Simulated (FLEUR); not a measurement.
## E(M) of MnV

Aim: the energy of MnV as a function of its total spin moment.

Method: PBE; all-electron FLAPW, Dirac cores, scalar-relativistic bands, in FLEUR MaX-R8.1.

## (1) The structure

Symmetry: Pm-3m, No. 221, cubic system. The conventional cell has a = 2.900 Å, b = 2.900 Å, c = 2.900 Å, α = 90.00°, β = 90.00°, γ = 90.00°. Mn has 8 V at 2.51 Å nearest. Nearest to V lie 8 Mn at 2.51 Å. Farther neighbours are not listed.

## (2) The free run

The free run tells which range of moments is worth scanning.

inpgen writes inp.xml from crystal.txt; cutoffs, mixing, functional, smearing and local orbitals are then set in the file. The k list default-1 (kpts.xml, not shown) is a Γ-centred 12×12×12 mesh; where the ranks do not divide the number of points, some are split in two of half the weight.

File inp.xml:

```
<?xml version="1.0" encoding="UTF-8" standalone="no"?>
<fleurInput fleurInputVersion="0.39">
   <comment>
      MnV
   </comment>
   <calculationSetup>
      <cutoffs Kmax="3.6" Gmax="10.8" GmaxXC="10.8" numbands="0"/>
      <scfLoop itmax="120" minDistance="0.00002" maxIterBroyd="15" imix="Anderson" alpha="0.05" precondParam="0.0" spinf="2.0" sdNocoIR="T"/>
      <coreElectrons ctail="T" frcor="F" kcrel="0" coretail_lmax="0"/>
      <xcFunctional name="pbe" relativisticCorrections="F"/>
      <magnetism jspins="2"/>
      <soc l_soc="F" theta="0.0" phi="0.0" spav="F"/>
      <expertModes spex="0" secvar="F"/>
      <geometryOptimization l_f="F" forcealpha="1.0" forcemix="BFGS" epsdisp="0.00001" epsforce="0.00001"/>
      <ldaU l_linMix="F" mixParam="0.05" spinf="1.0"/>
   </calculationSetup>
   <cell>
      <bzIntegration valenceElectrons="28.0" mode="hist" fermiSmearingEnergy="0.00183747">
         <kPointListSelection listName="default-1"/>
         <xi:include xmlns:xi="http://www.w3.org/2001/XInclude" href="kpts.xml"> </xi:include>
      </bzIntegration>
      <xi:include xmlns:xi="http://www.w3.org/2001/XInclude" href="sym.xml"> </xi:include>
      <bulkLattice scale="1.0">
         <bravaisMatrix>
            <row-1>    5.4802057613399997     0.0000000000000000     0.0000000000000000</row-1>
            <row-2>    0.0000000000000000     5.4802057613399997     0.0000000000000000</row-2>
            <row-3>    0.0000000000000000     0.0000000000000000     5.4802057613399997</row-3>
         </bravaisMatrix>
      </bulkLattice>
   </cell>
   <atomSpecies>
      <species name="Manganese 3.500" element="Mn" atomicNumber="25">
         <mtSphere radius="2.31" gridPoints="763" logIncrement="0.016"/>
         <atomicCutoffs lmax="8" lnonsphr="6"/>
         <electronConfig flipSpins="F">
            <coreConfig>(1s1/2) (2s1/2) (2p1/2) (2p3/2)</coreConfig>
            <valenceConfig>(3s1/2) (3p1/2) (3p3/2) (4s1/2) (3d3/2) (3d5/2)</valenceConfig>
            <stateOccupation state="(3d3/2)" spinUp="1.25" spinDown="0.75"/>
            <stateOccupation state="(3d5/2)" spinUp="3.0" spinDown="0.0"/>
         </electronConfig>
         <energyParameters s="4" p="4" d="3" f="4"/>
         <lo type="SCLO" l="0" n="3" eDeriv="0"/>
         <lo type="SCLO" l="1" n="3" eDeriv="0"/>
      </species>
      <species name="Vanadium (V)" element="V" atomicNumber="23">
         <mtSphere radius="2.31" gridPoints="763" logIncrement="0.016"/>
         <atomicCutoffs lmax="8" lnonsphr="6"/>
         <electronConfig flipSpins="F">
            <coreConfig>(1s1/2) (2s1/2) (2p1/2) (2p3/2)</coreConfig>
            <valenceConfig>(3s1/2) (3p1/2) (3p3/2) (4s1/2) (3d3/2) (3d5/2)</valenceConfig>
            <stateOccupation state="(3d3/2)" spinUp="0.600000" spinDown="0.600000"/>
            <stateOccupation state="(3d5/2)" spinUp="0.900000" spinDown="0.900000"/>
         </electronConfig>
         <energyParameters s="4" p="4" d="3" f="4"/>
         <lo type="SCLO" l="0" n="3" eDeriv="0"/>
         <lo type="SCLO" l="1" n="3" eDeriv="0"/>
      </species>
   </atomSpecies>
   <atomGroups>
      <atomGroup species="Manganese 3.500">
         <relPos label="                   1">.0000000000 .0000000000 .0000000000</relPos>
         <force calculate="T" relaxXYZ="TTT"/>
      </atomGroup>
      <atomGroup species="Vanadium (V)">
         <relPos label="                   2">1.000/2.000 1.000/2.000 1.000/2.000</relPos>
         <force calculate="T" relaxXYZ="TTT"/>
      </atomGroup>
   </atomGroups>
   <output dos="F" band="F" slice="F">
      <bandDOS minEnergy="-.5*Htr" maxEnergy="0.5*Htr" sigma="0.015" storeEVData="T"/>
      <plotting iplot="0" polar="F">
         <plot TwoD="T" vec1="  1.0  0.0  0.0" vec2="  0.0  1.0  0.0" vec3="  0.0  0.0  1.0" zero="  0.0  0.0  0.0" file="plot"/>
      </plotting>
      <moessbauerParams electricFieldGradient="F" isomerShift="F" coreHyperfine="F" valenceHyperfine="F"/>
   </output>
</fleurInput>
```

File crystal.txt:

```
MnV
&input film=F cartesian=F /
2.90000000000  0.00000000000  0.00000000000
0.00000000000  2.90000000000  0.00000000000
0.00000000000  0.00000000000  2.90000000000
1.8897261246
1.0 1.0 1.0

2
25 0.00000000000  0.00000000000  0.00000000000 : 3.500
23 0.50000000000  0.50000000000  0.50000000000

&kpt div1=12 div2=12 div3=12 gamma=T /
```

The run is started by

```console
> OMP_NUM_THREADS=1 inpgen -f crystal.txt > inpgen.log  # inp.xml is then edited as shown
> OMP_NUM_THREADS=1 mpirun -n 4 fleur_MPI > fleur.log
```

The program printed:

```text
Welcome to FLEUR        (www.flapw.de)
      MaX-Release 8.1          (www.max-centre.eu)

 ========== k-point set info ==========
 Selected k-point list: default-1
 k-point list type: mesh
 12 x 12 x 12
 Number of k points: 84

 ------------Calculation Setup---------------------------
 Number of MPI-tasks      :            4
 Number of PE/node        :            4
 Number of OMP-threads    :            1
 k-points in parallel     :            4
 pe's per k-point         :            1
 No of k-point loops      :           21
 Eigenvalue solver        :       lapack
 Number of basis functions:          151
 Approximate size of matrices (H+S) per k-point:         0.000 GB
 --------------------------------------------------------
 Iteration:     1   Distance:      32.78240909 me/bohr^3
 Iteration:     2   Distance:      31.93254300 me/bohr^3
 Iteration:     3   Distance:      26.70328713 me/bohr^3
 Iteration:     4   Distance:      15.84256067 me/bohr^3
 Iteration:     5   Distance:      41.40343658 me/bohr^3
 Iteration:     6   Distance:      13.56612495 me/bohr^3
 Iteration:     7   Distance:      17.93330052 me/bohr^3
 Iteration:     8   Distance:       7.41449997 me/bohr^3
 Iteration:     9   Distance:       5.42300412 me/bohr^3
 Iteration:    10   Distance:       4.84105299 me/bohr^3
[... 21 iterations left out ...]
 Iteration:    32   Distance:       0.01527020 me/bohr^3
 Iteration:    33   Distance:       0.00842833 me/bohr^3
 Iteration:    34   Distance:       0.00834898 me/bohr^3
 Iteration:    35   Distance:       0.00602815 me/bohr^3
 Iteration:    36   Distance:       0.00441508 me/bohr^3
 Iteration:    37   Distance:       0.00568283 me/bohr^3
 Iteration:    38   Distance:       0.00040459 me/bohr^3
 Iteration:    39   Distance:       0.00046133 me/bohr^3
 Iteration:    40   Distance:       0.00021016 me/bohr^3
 Iteration:    41   Distance:       0.00001377 me/bohr^3

 ********************************************************************
 Run finished successfully
 Stop message:
   all done
 ********************************************************************

--- out.xml (last complete iteration) ---
<iteration numberForCurrentRun="   41" overallNumber="   41">
         <energyParameters units="Htr">
            <atomicEP atomType="1" spin="1" branch="4s" branchLowest="-2.49" branchHighest="2.05" value="0.2408834811"/>
            <atomicEP atomType="1" spin="1" branch="4p" branchLowest="-1.32" branchHighest="2.61" value="0.3641297734"/>
            <atomicEP atomType="1" spin="1" branch="3d" branchLowest="-9.99" branchHighest="0.53" value="0.3624871132"/>
            <atomicEP atomType="1" spin="1" branch="4f" branchLowest="-9.99" branchHighest="3.51" value="0.6686508123"/>
            <loAtomicEP atomType="1" spin="1" branch="3s" branchLowest="-26.69" branchHighest="-2.49" value="-2.4990190336"/>
            <loAtomicEP atomType="1" spin="1" branch="3p" branchLowest="-22.51" branchHighest="-1.32" value="-1.3511723286"/>
            <atomicEP atomType="2" spin="1" branch="4s" branchLowest="-1.93" branchHighest="2.36" value="0.2423452059"/>
            <atomicEP atomType="2" spin="1" branch="4p" branchLowest="-0.94" branchHighest="2.89" value="0.3554551225"/>
            <atomicEP atomType="2" spin="1" branch="3d" branchLowest="-9.99" branchHighest="0.62" value="0.3773603459"/>
            <atomicEP atomType="2" spin="1" branch="4f" branchLowest="-9.99" branchHighest="3.40" value="0.6460557206"/>
            <loAtomicEP atomType="2" spin="1" branch="3s" branchLowest="-21.53" branchHighest="-1.93" value="-1.9548156803"/>
            <loAtomicEP atomType="2" spin="1" branch="3p" branchLowest="-17.87" branchHighest="-0.94" value="-0.9936327977"/>
            <atomicEP atomType="1" spin="2" branch="4s" branchLowest="-2.49" branchHighest="2.05" value="0.2408833486"/>
            <atomicEP atomType="1" spin="2" branch="4p" branchLowest="-1.32" branchHighest="2.61" value="0.3641296178"/>
            <atomicEP atomType="1" spin="2" branch="3d" branchLowest="-9.99" branchHighest="0.53" value="0.3624871400"/>
            <atomicEP atomType="1" spin="2" branch="4f" branchLowest="-9.99" branchHighest="3.51" value="0.6686506383"/>
            <loAtomicEP atomType="1" spin="2" branch="3s" branchLowest="-26.69" branchHighest="-2.49" value="-2.4990189292"/>
            <loAtomicEP atomType="1" spin="2" branch="3p" branchLowest="-22.51" branchHighest="-1.32" value="-1.3511722267"/>
            <atomicEP atomType="2" spin="2" branch="4s" branchLowest="-1.93" branchHighest="2.36" value="0.2423451864"/>
            <atomicEP atomType="2" spin="2" branch="4p" branchLowest="-0.94" branchHighest="2.89" value="0.3554551058"/>
            <atomicEP atomType="2" spin="2" branch="3d" branchLowest="-9.99" branchHighest="0.62" value="0.3773603073"/>
            <atomicEP atomType="2" spin="2" branch="4f" branchLowest="-9.99" branchHighest="3.40" value="0.6460557062"/>
            <loAtomicEP atomType="2" spin="2" branch="3s" branchLowest="-21.53" branchHighest="-1.93" value="-1.9548157355"/>
            <loAtomicEP atomType="2" spin="2" branch="3p" branchLowest="-17.87" branchHighest="-0.94" value="-0.9936328521"/>
         </energyParameters>
         <bandgap value="0.1049643279" units="eV"/>
         <sumValenceSingleParticleEnergies value="-19.0734858389" units="Htr"/>
         <FermiEnergy value="0.4090187273" units="Htr"/>
         <valenceDensity>
            <mtCharges spin="1">
               <mtCharge atomType="1" total="6.9719769" s="1.1984404" p="3.1900037" d="2.5691052" f="0.0113756"/>
               <mtCharge atomType="2" total="5.7563682" s="1.1519103" p="3.1422618" d="1.4435755" f="0.0150865"/>
            </mtCharges>
            <mtCharges spin="2">
               <mtCharge atomType="1" total="6.9719748" s="1.1984404" p="3.1900037" d="2.5691031" f="0.0113756"/>
               <mtCharge atomType="2" total="5.7563699" s="1.1519103" p="3.1422618" d="1.4435771" f="0.0150865"/>
            </mtCharges>
            <spinDependentCharge spin="1" total="14.0000002" interstitial="1.2716550" mtSpheres="12.7283451"/>
            <spinDependentCharge spin="2" total="13.9999998" interstitial="1.2716552" mtSpheres="12.7283447"/>
            <totalCharge value="28.0000000000"/>
         </valenceDensity>
         <coreStates atomType="     1" atomicNumber=" 25" spin="1" kinEnergy="    527.0159142625" eigValSum="   -329.8012940719" lostElectrons=" 0.000000">
            <state n="1" l="0" j="0.5" energy="-235.5849662426" weight="1.0000000000"/>
            <state n="2" l="0" j="0.5" energy="-26.6889470219" weight="1.0000000000"/>
            <state n="2" l="1" j="0.5" energy="-22.7646452700" weight="1.0000000000"/>
            <state n="2" l="1" j="1.5" energy="-22.3813677688" weight="2.0000000000"/>
         </coreStates>
         <coreStates atomType="     1" atomicNumber=" 25" spin="2" kinEnergy="    527.0159147193" eigValSum="   -329.8012939379" lostElectrons=" 0.000000">
            <state n="1" l="0" j="0.5" energy="-235.5849662444" weight="1.0000000000"/>
            <state n="2" l="0" j="0.5" energy="-26.6889469798" weight="1.0000000000"/>
            <state n="2" l="1" j="0.5" energy="-22.7646452393" weight="1.0000000000"/>
            <state n="2" l="1" j="1.5" energy="-22.3813677372" weight="2.0000000000"/>
         </coreStates>
         <coreStates atomType="     2" atomicNumber=" 23" spin="1" kinEnergy="    437.8907331417" eigValSum="   -271.6285351808" lostElectrons=" 0.000000">
            <state n="1" l="0" j="0.5" energy="-196.4860324841" weight="1.0000000000"/>
            <state n="2" l="0" j="0.5" energy="-21.5281420167" weight="1.0000000000"/>
            <state n="2" l="1" j="0.5" energy="-18.0453332327" weight="1.0000000000"/>
            <state n="2" l="1" j="1.5" energy="-17.7845137236" weight="2.0000000000"/>
         </coreStates>
         <coreStates atomType="     2" atomicNumber=" 23" spin="2" kinEnergy="    437.8907329336" eigValSum="   -271.6285352476" lostElectrons=" 0.000000">
            <state n="1" l="0" j="0.5" energy="-196.4860324848" weight="1.0000000000"/>
            <state n="2" l="0" j="0.5" energy="-21.5281420364" weight="1.0000000000"/>
            <state n="2" l="1" j="0.5" energy="-18.0453332480" weight="1.0000000000"/>
            <state n="2" l="1" j="1.5" energy="-17.7845137392" weight="2.0000000000"/>
         </coreStates>
         <allElectronCharges>
            <spinDependentCharge spin="1" total="24.0000002" interstitial="1.2716550" mtSpheres="22.7283451"/>
            <spinDependentCharge spin="2" total="23.9999998" interstitial="1.2716552" mtSpheres="22.7283447"/>
            <totalCharge value="47.9999999998"/>
         </allElectronCharges>
         <magneticMomentsInMTSpheres units="muBohr">
            <globalMagMoment atomType="1" vec="0.00000   0.00000   0.00000"/>
            <localMagMoment atomType="1" vec="0.00000   0.00000   0.00000"/>
            <globalMagMoment atomType="2" vec="0.00000   0.00000   0.00000"/>
            <localMagMoment atomType="2" vec="0.00000   0.00000   0.00000"/>
         </magneticMomentsInMTSpheres>
         <moessbauerParams unitsHFF="kG" unitsIS="e/bohr^3" unitsEFG="Htr/bohr^2">
         </moessbauerParams>
         <totalEnergy value="    -2107.9980102299" units="Htr">
            <sumOfEigenvalues value="    -1221.9331442772">
               <coreElectrons value="-1202.8596584383"/>
               <valenceElectrons value="-19.0734858389"/>
            </sumOfEigenvalues>
            <densityCoulombPotentialIntegral value="-3227.8379129173"/>
            <densityEffectivePotentialIntegral value="-3354.5564118599"/>
            <chargeDenXCDenIntegral value="-97.7068974560"/>
            <FockExchangeEnergyValence value="0.0000000000"/>
            <FockExchangeEnergyCore value="0.0000000000"/>
            <atomTypeDependentContributions atomType="1">
               <electronNucleiInteractionDifferentMTs value="1381.4367647496"/>
               <MadelungTerm value="-10.2434774417"/>
            </atomTypeDependentContributions>
            <atomTypeDependentContributions atomType="2">
               <electronNucleiInteractionDifferentMTs value="1126.0813335235"/>
               <MadelungTerm value="-11.2338481832"/>
            </atomTypeDependentContributions>
            <tkbTimesEntropy value="0.0001835443"/>
            <freeEnergy value="-2107.9981937742"/>
            <extrapolationTo0K value="-2107.9981020021"/>
         </totalEnergy>
         <densityConvergence units="me/bohr^3">
            <chargeDensity spin="1" distance="0.0000103886"/>
            <chargeDensity spin="2" distance="0.0000060692"/>
            <overallChargeDensity distance="0.0000099902"/>
            <spinDensity distance="0.0000137736"/>
         </densityConvergence>
      </iteration>
```

Wall time 16 s (4 MPI ranks of Intel Xeon 6975P-C (Granite Rapids), shared host); peak memory 0.23 GiB; 65 s of CPU time.

Numbers from this step:

```
free energy                                                       : -57361.5531 eV
program's band gap on this mesh (in a metal only a level spacing) : 0.1050 eV
final state                                                       : non-magnetic
```

After 41 cycles the seed has died away: no moment is left.

## (3) No spin polarisation

Changes to inp.xml since step 2:

```diff
@@ -10,3 +10,3 @@
       <xcFunctional name="pbe" relativisticCorrections="F"/>
-      <magnetism jspins="2"/>
+      <magnetism jspins="1"/>
       <soc l_soc="F" theta="0.0" phi="0.0" spav="F"/>
@@ -31,3 +31,3 @@
    <atomSpecies>
-      <species name="Manganese 3.500" element="Mn" atomicNumber="25">
+      <species name="Manganese (Mn)" element="Mn" atomicNumber="25">
          <mtSphere radius="2.31" gridPoints="763" logIncrement="0.016"/>
@@ -37,4 +37,4 @@
             <valenceConfig>(3s1/2) (3p1/2) (3p3/2) (4s1/2) (3d3/2) (3d5/2)</valenceConfig>
-            <stateOccupation state="(3d3/2)" spinUp="1.25" spinDown="0.75"/>
-            <stateOccupation state="(3d5/2)" spinUp="3.0" spinDown="0.0"/>
+            <stateOccupation state="(3d3/2)" spinUp="1.000000" spinDown="1.000000"/>
+            <stateOccupation state="(3d5/2)" spinUp="1.500000" spinDown="1.500000"/>
          </electronConfig>
@@ -59,3 +59,3 @@
    <atomGroups>
-      <atomGroup species="Manganese 3.500">
+      <atomGroup species="Manganese (Mn)">
          <relPos label="                   1">.0000000000 .0000000000 .0000000000</relPos>
```

Changes to crystal.txt since step 2:

```diff
@@ -9,3 +9,3 @@
 2
-25 0.00000000000  0.00000000000  0.00000000000 : 3.500
+25 0.00000000000  0.00000000000  0.00000000000
 23 0.50000000000  0.50000000000  0.50000000000
```

The program printed:

```text
[banner, memory and clock lines left out]
Welcome to FLEUR        (www.flapw.de)
      MaX-Release 8.1          (www.max-centre.eu)

 ========== k-point set info ==========
 Selected k-point list: default-1
 k-point list type: mesh
 12 x 12 x 12
 Number of k points: 84

 [... set-up left out ...]
 Iteration:     1   Distance:      25.51546304 me/bohr^3
 Iteration:     2   Distance:      20.05611821 me/bohr^3
 Iteration:     3   Distance:      17.78011362 me/bohr^3
 Iteration:     4   Distance:       9.10662614 me/bohr^3
 Iteration:     5   Distance:      25.12327048 me/bohr^3
 Iteration:     6   Distance:       3.27562794 me/bohr^3
 Iteration:     7   Distance:       2.47122921 me/bohr^3
 Iteration:     8   Distance:       0.64768502 me/bohr^3
[... lines left out ...]
 Iteration:    14   Distance:       0.00197122 me/bohr^3
 Iteration:    15   Distance:       0.00117580 me/bohr^3
 Iteration:    16   Distance:       0.00037387 me/bohr^3
 Iteration:    17   Distance:       0.00032325 me/bohr^3
 Iteration:    18   Distance:       0.00014118 me/bohr^3
 Iteration:    19   Distance:       0.00001323 me/bohr^3

 ********************************************************************
 Run finished successfully
 Stop message:
   all done
 ********************************************************************

--- out.xml (last complete iteration) ---
<iteration numberForCurrentRun="   19" overallNumber="   19">
         [... left out ...]
         <bandgap value="0.1049650191" units="eV"/>
         <sumValenceSingleParticleEnergies value="-19.0734859737" units="Htr"/>
         <FermiEnergy value="0.4090187232" units="Htr"/>
         [... left out ...]
         <totalEnergy value="    -2107.9980102447" units="Htr">
            <sumOfEigenvalues value="    -1221.9331450684">
               <coreElectrons value="-1202.8596590947"/>
               <valenceElectrons value="-19.0734859737"/>
            </sumOfEigenvalues>
         [... left out ...]
            <freeEnergy value="-2107.9981937890"/>
            <extrapolationTo0K value="-2107.9981020168"/>
         </totalEnergy>
         <densityConvergence units="me/bohr^3">
            <chargeDensity spin="1" distance="0.0000132309"/>
         </densityConvergence>
      </iteration>
```

Wall time 5.5 s (4 MPI ranks); peak memory 0.19 GiB; 21 s of CPU time.

This step gave:

```yaml
free_energy: -57361.5531 eV
program_s_band_gap_on_this_mesh_in_a_metal_only_a_level_spacing: 0.1050 eV
final_state: non-magnetic (no spin polarisation)
```

Its energy lies -0.0 meV a cell from the free run's.

[end of part 1 of 2]

[Logs and program files are shortened in this print: banners, set-up blocks, solver, clock and traceback lines can be left out without a mark of their own.]

[Logs are printed without paths, hosts, clocks, repeated set-up lines and the standing remarks that a program may print on its own settings, such as how far it seeks lower states.]

[Hosts, paths, dates, database ids (printed as entryN), source tags and the programs' standing remarks are cut or masked in the printed files.]

[Where a cell is said to come from a database of computed structures, the database is the Materials Project.]
